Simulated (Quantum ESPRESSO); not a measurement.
**NaCrO2: orders under volume**

How does volume change the magnetic state of NaCrO2?

Calculated with Quantum ESPRESSO 7.5; LDA with U = 3.5 eV on Cr d (ortho-atomic projectors); plane waves with GBRV 1.5 LDA potentials, no spin-orbit coupling.

Report form: the programs' logs are mostly left out.

## (1) The starting structure

It takes space group R-3m (No. 166, trigonal). The conventional cell has a = 2.973 Å, b = 2.973 Å, c = 15.965 Å, α = 90.00°, β = 90.00°, γ = 120.00°. Na has 6 O at 2.35 Å nearest. Nearest to Cr lie 6 O at 2.01 Å. Nearest to O lie 3 Cr at 2.01 Å and 3 Na at 2.35 Å. Farther neighbours and most contacts between anions are not listed.

The cell comes from Materials Project 2023-11-01, a database of computed structures, and need not be the stable phase.

## (2) Volume 0.94, ferro +

All lengths scale alike; the factor is that of the volume. Atoms keep their fractional places. Seeded atoms are those given a starting moment.

Contents of pw.in:

```
&CONTROL
  calculation = 'scf'
  prefix = 'pwscf'
  outdir = './tmp'
  pseudo_dir = './pseudo'
  disk_io = 'nowf'
  tprnfor = .true.
  tstress = .true.
/
&SYSTEM
  ibrav = 0
  celldm(1) = 8
  nat = 4
  ntyp = 3
  ecutwfc = 40
  ecutrho = 280
  nbnd = 27
  occupations = 'smearing'
  smearing = 'fd'
  degauss = 0.00999582
  nspin = 2
  starting_magnetization(1) = 0
  starting_magnetization(2) = 0.2143
  starting_magnetization(3) = 0
/
&ELECTRONS
  conv_thr = 8d-09
  electron_maxstep = 150
  mixing_beta = 0.3
/
ATOMIC_SPECIES
Na     22.9898 na_lda_v1.5.uspp.F.UPF
Cr     51.9961 cr_lda_v1.5.uspp.F.UPF
O      15.9990 o_lda_v1.2.uspp.F.UPF
CELL_PARAMETERS alat
   0.3439088607944    0.1985559109385    1.2314309001667
  -0.3439088607944    0.1985559109385    1.2314309001667
   0.0000000000000   -0.3971118218770    1.2314309001667
ATOMIC_POSITIONS crystal
Na      0.5000000000    0.5000000000    0.5000000000
Cr      0.0000000000    0.0000000000    0.0000000000
O       0.2671962800    0.2671962800    0.2671962800
O       0.7328037200    0.7328037200    0.7328037200
K_POINTS automatic
8 8 8 0 0 0
HUBBARD {ortho-atomic}
U Cr-3d 3.5000
```

The run is started by

```console
> OMP_NUM_THREADS=1 mpirun -n 4 pw.x -nk 4 -in pw.in > pw.out
```

Wall time 2.3 min (4 MPI ranks of Intel Xeon Platinum 8175M at 2.50GHz (Skylake/Cascade Lake), shared host); peak memory 0.47 GiB; 9.2 min of CPU time.

Spin moment in the atom's sphere by atom:

```csv
atom,spin moment in the atom's sphere (μB)
Na1,0.00
Cr2,2.46
O3,0.00
O4,0.00
```

This step gave:

```
smearing term TS       : 1.06e-5 eV
pressure               : 7.469 GPa
magnetization          : 3 μB
absolute magnetization : 3.098 μB
final state            : ferromagnetic
```

## (3) Volume 0.94, antiferro q=(1/2,1/2,1/2) +-

The wavevector q is in fractions of the reciprocal vectors of the crystal's primitive cell, as the cells of these inputs are built from it; moments change sign between cells as cos(2π q·R).

Contents of pw.in:

```
&CONTROL
  calculation = 'scf'
  prefix = 'pwscf'
  outdir = './tmp'
  pseudo_dir = './pseudo'
  disk_io = 'nowf'
  tprnfor = .true.
  tstress = .true.
/
&SYSTEM
  ibrav = 0
  celldm(1) = 8
  nat = 8
  ntyp = 4
  ecutwfc = 40
  ecutrho = 280
  nbnd = 47
  occupations = 'smearing'
  smearing = 'fd'
  degauss = 0.00999582
  nspin = 2
  starting_magnetization(1) = 0
  starting_magnetization(2) = 0.2143
  starting_magnetization(3) = -0.2143
  starting_magnetization(4) = 0
/
&ELECTRONS
  conv_thr = 1.6d-08
  electron_maxstep = 150
  mixing_beta = 0.3
/
ATOMIC_SPECIES
Na     22.9898 na_lda_v1.5.uspp.F.UPF
Cr1    51.9961 cr_lda_v1.5.uspp.F.UPF
Cr2    51.9961 cr_lda_v1.5.uspp.F.UPF
O      15.9990 o_lda_v1.2.uspp.F.UPF
CELL_PARAMETERS alat
   0.6878177215888    0.3971118218770    2.4628618003335
   0.0000000000000    0.3971118218770    2.4628618003335
   0.3439088607944   -0.1985559109385    2.4628618003335
ATOMIC_POSITIONS crystal
Na      0.7500000000    0.5000000000    0.5000000000
Na      0.2500000000    0.5000000000    0.5000000000
Cr1     0.0000000000    0.0000000000    0.0000000000
Cr2     0.5000000000    0.0000000000    0.0000000000
O       0.8664018600    0.2671962800    0.2671962800
O       0.3664018600    0.2671962800    0.2671962800
O       0.6335981400    0.7328037200    0.7328037200
O       0.1335981400    0.7328037200    0.7328037200
K_POINTS automatic
4 8 8 0 0 0
HUBBARD {ortho-atomic}
U Cr1-3d 3.5000
U Cr2-3d 3.5000
```

The job ended after 10 min (4 MPI ranks; peak memory 1.1 GiB).

Residual by cycle:

cycle, log10 residual and a bar from the least value:
```
        1        1.4 ##############################
        2        0.5 #########################
        3       -0.1 #####################
        4       -0.7 ##################
        5       -1.6 ############
        6       -2.4 ########
        7       -3.5 #
        8       -3.7
```

The run was cut off at its time limit.

After 8 cycles the residual stands at 1.8e-4.

## (4) Volume 0.94, no spin polarisation

Contents of pw.in:

```
&CONTROL
  calculation = 'scf'
  prefix = 'pwscf'
  outdir = './tmp'
  pseudo_dir = './pseudo'
  disk_io = 'nowf'
  tprnfor = .true.
  tstress = .true.
/
&SYSTEM
  ibrav = 0
  celldm(1) = 8
  nat = 4
  ntyp = 3
  ecutwfc = 40
  ecutrho = 280
  nbnd = 26
  occupations = 'smearing'
  smearing = 'fd'
  degauss = 0.00999582
/
&ELECTRONS
  conv_thr = 8d-09
  electron_maxstep = 150
  mixing_beta = 0.3
/
ATOMIC_SPECIES
Na     22.9898 na_lda_v1.5.uspp.F.UPF
Cr     51.9961 cr_lda_v1.5.uspp.F.UPF
O      15.9990 o_lda_v1.2.uspp.F.UPF
CELL_PARAMETERS alat
   0.3439088607944    0.1985559109385    1.2314309001667
  -0.3439088607944    0.1985559109385    1.2314309001667
   0.0000000000000   -0.3971118218770    1.2314309001667
ATOMIC_POSITIONS crystal
Na      0.5000000000    0.5000000000    0.5000000000
Cr      0.0000000000    0.0000000000    0.0000000000
O       0.2671962800    0.2671962800    0.2671962800
O       0.7328037200    0.7328037200    0.7328037200
K_POINTS automatic
8 8 8 0 0 0
HUBBARD {ortho-atomic}
U Cr-3d 3.5000
```

Run time: 60 s. Hardware: 4 MPI ranks; peak memory 0.39 GiB; 4 min of CPU time.

This step gave:

- smearing term TS: 0.1797 eV
- pressure: -0.7545 GPa
- final state: non-magnetic (no spin polarisation)

## (5) Volume 1.06, no spin polarisation

Edit pw.in of step 4 so:

```diff
@@ -31,5 +31,5 @@
 CELL_PARAMETERS alat
-   0.3439088607944    0.1985559109385    1.2314309001667
-  -0.3439088607944    0.1985559109385    1.2314309001667
-   0.0000000000000   -0.3971118218770    1.2314309001667
+   0.3579612665916    0.2066690727424    1.2817482042336
+  -0.3579612665916    0.2066690727424    1.2817482042336
+   0.0000000000000   -0.4133381454872    1.2817482042336
 ATOMIC_POSITIONS crystal
```

Run time: 28 s. Hardware: 4 MPI ranks; peak memory 0.4 GiB.

Residual by cycle:

cycle, log10 residual and a bar from the least value:
```
        1        1.2 ##############################
        2        0.8 #########################
        3        0.1 ###############
        4       -0.6 ####
        5       -0.8 #
        6       -0.9
```

The run was cut off at its time limit.

After 6 cycles the residual stands at 0.13.

## (6) The series

The runs not shown differ from these in the moved quantity alone.

States, by row:

```csv
volume,ferro +,"antiferro q=(1/2,1/2,1/2) +-",no spin polarisation
0.94,ferromagnetic,-,non-magnetic
0.97,ferromagnetic,-,non-magnetic
1,ferromagnetic,-,non-magnetic
1.03,ferromagnetic,-,-
1.06,ferromagnetic,-,-
1.1,-,-,-
```

Table of largest site moment by volume:

```csv
volume (factor),largest site moment (μB)
0.9400,2.46
0.9700,2.49
1.0000,2.52
1.0300,2.55
1.0600,2.57
1.1000,-
```

Table of energy less that of the parallel start by volume:

```csv
volume (factor),energy less that of the parallel start (meV a seeded atom)
0.9400,2547
0.9700,2606
1.0000,2660
1.0300,-
1.0600,-
1.1000,-
```

The energy over the lowest by volume; values in meV an atom:

```csv
volume (factor),ferro +,no spin polarisation
0.9400,8.33,645
0.9700,0,652
1.0000,2.68,668
1.0300,14.6,-
1.0600,34.5,-
1.1000,-,-
```

## (7) Results

```
moment, parallel start       : 2.46 to 2.57 μB
states met from these starts : ferromagnetic
```

What this shows: The moment of the parallel start goes from 2.46 μB at 0.94 to 2.57 μB at 1.06. The net moment of the cell goes from 3 to 3 μB. The radius of the spheres follows the nearest distance, so part of the change of the site moments is the spheres'. No run of the start antiferro q=(1/2,1/2,1/2) +- finished, so no opposed order was had. Dashes mark runs that did not finish or were not started for lack of time. Energies are free energies at an electronic temperature of 1580 K, which lowers moments and differences where the moments are itinerant.

[Logs and program files are shortened in this print: banners, set-up blocks, solver, clock and traceback lines can be left out without a mark of their own.]

[Logs are printed without paths, hosts, clocks, repeated set-up lines and the standing remarks that a program may print on its own settings, such as how far it seeks lower states.]

[Hosts, paths, dates, database ids (printed as entryN), source tags and the programs' standing remarks are cut or masked in the printed files.]

[Where a cell is said to come from a database of computed structures, the database is the Materials Project.]
